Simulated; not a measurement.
# What AlAu (Pm-3m) distorts into, part 3 of 3

Aim: this structure of AlAu (Pm-3m) is to be tested for unstable modes, and one is followed downhill.

DFT PBEsol, scalar-relativistic, plane waves, PAW; PAW set soft_1.

So far. Step 5 (Energy along the mode, all amplitudes (two of the runs …): The lowest of the steps tried is at 0.22 Å, 3.49 meV/atom below the parent; the bottom of the well need not coincide with a step. Step 7 (The new phase in its own primitive cell): The largest force component left is 0.38 meV/Å and the pressure is -0.001 GPa, within the tolerances set. The cell now holds 16.65 Å³/atom. The relaxed cell has a = 4.179, c = 3.814 Å (conventional setting).

## (8) Modes of the new phase, k-mesh 10×10×12

A relaxed structure may still be a saddle point, so its zone-centre modes are computed. No field response is asked, since the mesh shows no gap.

input.yaml reads:

```yaml
crystal:
  lattice:
    - [4.1786918336, 0.0, 0.0]
    - [0.0, 4.1786918336, 0.0]
    - [0.0, 0.0, 3.8137752858]
  atoms:
    - { symbol: Al, position: [0.0, 0.0, 0.0] }
    - { symbol: Al, position: [0.5, 0.5, 0.0] }
    - { symbol: Au, position: [0.0, 0.5, 0.6042816587] }
    - { symbol: Au, position: [0.5, 0.0, 0.3957183413] }
kpoints:
  mp_grid: { grid: [10, 10, 12] }
hamiltonian:
  xc: pbesol
  pseudopotentials: { kind: paw, paw: { folder: soft_1 }, xc_functional: pbe }
scf:
  occupations: { method: methfessel_paxton, width: 0.2 }
output:
  eigenvalues: true
phonons:
  method: dfpt
```

The run is started by

```sh
dft run input.yaml --threads 4 --pin off --max-ram 10240MiB --backend cpu --events-out ev --progress --plain --runs-dir out
```

Numbers of over 12 decimals in the logs are rounded to 6 here.

What it wrote:

```text
zone centre: on kpoints.mp_grid the ground state, and the responses unless they are solved on pairs of k-points, stand on 252 of the mesh's 1200 k-points, reduced under 4 symmetry operations, with k and −k counted as one. Each operation leaves every solved displacement unchanged or reverses it
[...]
Crystal: 4 atoms, lattice volume = 66.594 Å³
Basis set: ecut = 420 eV, 1309 PW (Γ), exchange–correlation on 60×60×54 points (8 copies of the dense FFT grid, shifted against one another)
Bands: 27, of which v1, the nominal top of the filled ones, is band 22 counted from 1 (21 counted from 0)
Symmetry: 16 space group operations
k-points: 252 of 1200 (irreducible under 4 space group operations, time reversal used)
[...]
SCF iter   1: F=—  HF=-27071.367143 eV  |F-HF|=—  |Δ(HF+E_count)|=         —  Δρ=1.21e-1  dr2=1.42e1  ethr=3.10e-3  ⟨swp⟩=5.3  Hψ=26436  notcnv=0
[...]
SCF iter  11: F=-27068.015121 eV  HF=-27068.015121 eV  |F-HF|=3.64e-12  |Δ(HF+E_count)|=  2.91e-11  S|Δr|=    0.00e0  Δρ=5.34e-8  dr2=1.81e-12  ethr=1.00e-12  ⟨swp⟩=8.1  Hψ=31935  notcnv=0
[...]
SCF 1 converged in 11 iterations: F = -27068.015121 eV  dr2 = 1.81e-12
[...]
DFPT response loops at Γ: preconditioner auto → Kerker (q_TF=auto, 2.546 Å⁻¹) (partly filled bands, converged f_vac=0.000); β = 1.00, the filter's whole step (`scf.mixing.beta` (0.50) is not read by the response loops under this deck's `scf.mixing.preconditioner`; to damp them name `kerker` or `kerker_dos`, under which they read `scf.mixing.beta`, and type it under 1.00, their step now; both keys bind the ground state too); Broyden in place of MSR1
SCF converged after 11 iterations
[...]
Free energy (F): -27068.015121 eV
[...]
Internal energy: -27068.017445 eV  (E = F + TS)
E sigma→0 (E₀):  -27068.015702 eV
Entropy (-TS):   0.002324 eV (0.581 meV/atom)
Fermi energy:    15.067145 eV
[...]
--- Band table (eV; the first three rows and the last of 252) ---
  k-point 0: bands = [... 18 lower, 11.1931, 12.8024, 12.8024, 13.3172, 17.2215, 17.2733, 17.3634, 20.5405, ... 1 higher]
  k-point 1: bands = [... 18 lower, 11.1830, 12.9705, 12.9705, 13.0105, 16.4632, 17.1548, 18.6114, 20.6469, ... 1 higher]
  k-point 2: bands = [... 18 lower, 11.1549, 12.2691, 13.4371, 13.4371, 16.0576, 16.9736, 20.1448, 20.9320, ... 1 higher]
  k-point 251: bands = [... 18 lower, 10.4591, 10.4591, 12.1517, 12.1517, 14.2580, 14.2580, 15.0376, 15.0376, ... 1 higher]
--- Phonons (Γ-DFPT): 4 representative perturbations + reference, on 252 of 1200 k-points (Σ response iterations 13) ---
  k mesh reduced under 4 symmetry operations, with k and −k counted as one. Each operation leaves every solved displacement unchanged or reverses it
  ASR residual: 6.830e-5 → 0.000e0 eV/Å²; symmetrization residual: 6.596e-6 eV/Å²
  ASR residual per site (eV/Å²): 8.44e-6 8.44e-6 6.83e-5 6.83e-5
  Γ frequencies (cm⁻¹): 0.00 0.00 0.00 59.19 59.19 85.57 199.90 199.90 200.53 236.46 294.58 294.58
  non-analytic LO–TO correction: not included (Born effective charges unavailable; polar crystals: no LO–TO splitting at Γ)
```

The job ended after 28 s (4 threads of Intel Xeon 6975P-C (Granite Rapids), shared host; peak memory 1.4 GiB).

Numbers from this step:

```
sum-rule residual before enforcement                    : 6.83e-5 eV/Å²
point group                                             : 4/mmm
highest optical mode at the zone centre (no LO-TO term) : 294.6 cm⁻¹
lowest optical zone-centre mode                         : 59.19 cm⁻¹
```

Patterns of degenerate modes are one choice out of their space. Modes at Γ, with each element's share of the kinetic energy:

```csv
mode,frequency (cm⁻¹),symmetry,Al %,Au %
1,0.0,acoustic,12,88
2,0.0,acoustic,12,88
3,0.0,acoustic,12,88
4,59.2,Eg,5,95
5,59.2,Eg,5,95
6,85.6,A1g,0,100
7,199.9,Eu,88,12
8,199.9,Eu,88,12
9,200.5,B1g,100,0
10,236.5,A2u,88,12
11,294.6,Eg,95,5
12,294.6,Eg,95,5
```

Displacements in mode 5 (59.2 cm⁻¹), the largest set to 1:
```
Al1 -0.65  0.01  0.00
Al2  0.65 -0.01  0.00
Au3  1.00  0.01  0.00
Au4 -1.00 -0.01  0.00
```

Displacements in mode 12 (294.6 cm⁻¹), the largest set to 1:
```
Al1 -1.00  0.00  0.00
Al2  1.00  0.00  0.00
Au3 -0.09  0.00  0.00
Au4  0.09  0.00  0.00
```

Before it was imposed, the acoustic sum rule was missed by 6.8e-5 eV/Å². Small misses are needed for a sound result but don't prove that mesh and cutoff are converged. The lowest optical mode is real, 59.2 cm⁻¹.

## (9) The phases reached

The phases reached along the modes that were followed are set side by side.

Energies are those of the first relaxation, on the mesh of the frozen mode; space group, volume and gap are those of the last relaxation. Phases, by row:

```csv
mode frozen in,space group,energy from parent (meV/atom),volume (Å³/atom),gap on mesh (eV),lowest zone-centre optical mode (cm⁻¹),largest shift (Å)
parent,Pm-3m,0,16.04,0,–,–
"q = (0, -0.5, -0.5), 43i cm⁻¹",Pmma,-22.73,15.96,0,-26.2,0.23
"q = (0, -0.5, -0.5), 43i cm⁻¹",Cmmm,-15.03,15.99,0,-56.4,0.172
"q = (0, -0.5, -0.5), 43i cm⁻¹",Pmma,-22.73,15.96,0,-26.2,0.231
"q = (0, -0.5, -0.5), 23i cm⁻¹",P4/nmm,-24.99,16.65,0,59.2,0.386
```

## (10) What came out

| Property | Result |
| --- | --- |
| unstable mode of the parent | q = (0, -0.5, -0.5), 23i cm⁻¹ |
| depth at the lowest point sampled | 3.49 meV/atom |
| largest atomic shift at that point | 0.22 Å |
| space group reached (within 0.01 Å) | P4/nmm |
| energy gained over the parent (first relaxation, on the mesh of the frozen mode) | 25.0 meV/atom |
| volume per atom, phase reached | 16.6 Å³ |
| lowest optical zone-centre mode, phase reached | 59.2 cm⁻¹ |
| highest optical mode at the zone centre (no LO-TO term), phase reached | 295 cm⁻¹ |

In words: Along this mode the structure falls into P4/nmm, 25.0 meV/atom below the parent. At the parent's cell the well is 3.494 meV/atom deep on the steps tried, with its lowest point at a shift of 0.22 Å. Relaxing atoms and cell changes the gain by +21.50 meV/atom against the lowest step (energies at zero smearing). Most of the total comes from this relaxation. The new phase has no imaginary mode at the zone centre of its cell; other wavevectors were not checked. Of the 4 patterns followed to their end from this parent, this one reaches the lowest energy. Each path keeps the symmetry of its pattern, so a lower phase may lie along a pattern not tried. With no gap, or one that is small against the smearing, the frequencies hang on the k mesh and the smearing, most of all near Kohn anomalies. Spin-orbit coupling is left out, which can matter for the heavy elements here. The PAW files were made for PBE and serve the other functionals too.

[Logs are printed without paths, hosts, clocks, repeated set-up lines and the standing remarks that a program may print on its own settings, such as how far it seeks lower states.]

[Hosts, paths, dates, database ids (printed as entryN), source tags and the programs' standing remarks are cut or masked in the printed files.]
